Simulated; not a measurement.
### Structural relaxation of a frame of liquid dimethyl carbonate from 300 K (180 atoms)

The cell holds 180 atoms: 45 C, 45 O and 90 H. Cell: a = 12.788 Å, b = 12.788 Å, c = 12.788 Å, α = 90.0°, β = 90.0°, γ = 90.0°. 15 dimethyl carbonate placed at random, at 1.07 g/cm^3; overlaps pushed apart, then 10 ps at 400 K with MMFF94 bonds, angles, torsions, charges and radii (Halgren, J. Comput. Chem. 17, 490 (1996)) in harmonic and 12-6 forms. Snapshot after 20 ps at 300 K and fixed volume. The density is a measured one.; then relaxed.

* method: Kohn-Sham DFT, r2SCAN+D3(BJ), PAW (set soft_2), plane waves
* program: unnamed code
* settings of one run: cutoff 500 eV, 1×1×1 k-mesh, fixed occupations, threads 4, repeats 1×1×1
* cost: 4 runs, 40 min in all on 4 threads of Intel Xeon Platinum 8559C (Emerald Rapids), shared host (the runs of this entry)
* notes: One k-point samples the zone, so gaps and level spacings can miss the band edges. The program’s warnings: dispersion damping borrowed and xc potential rough in thin density. The highest filled and lowest empty levels differ by 6.26 eV (at Γ alone); a semilocal functional tends to put such gaps too low. In a disordered cell it changes from sample to sample and from frame to frame.
* energy change in the relaxation: -47.38 meV/atom
* r.m.s. displacement: 1.163 Å
* largest displacement: 2.905 Å
* free energy per atom: -212.9701 eV/atom
* pressure: -0.4602 GPa
* r.m.s. force component: 0.00501 eV/Å
* spacing of highest filled and lowest empty level: 6.258 eV
* wall time of the 4 DFT runs: 40 min

Relaxation lowers the energy by 47.4 meV/atom and moves atoms by 1.2 Å r.m.s.; the r.m.s. force component goes from 0.93 to 0.0050 eV/Å, the pressure goes from -1.8 to -0.46 GPa, and the gap from 5.93 to 6.26 eV. By the final cutoffs no bond was broken or made. First to last step the energy falls by 8.528 eV; the largest move, 2.91 Å, is that of H180.

[Hosts, paths, dates, database ids (printed as entryN), source tags and the programs' standing remarks are cut or masked in the printed files.]

[The MMFF94 radii named for the starting cell were scaled by 0.96; in molecules described by MMFF94, hydrogen bound to N, O or S took a small fixed 12-6 site in their place.]
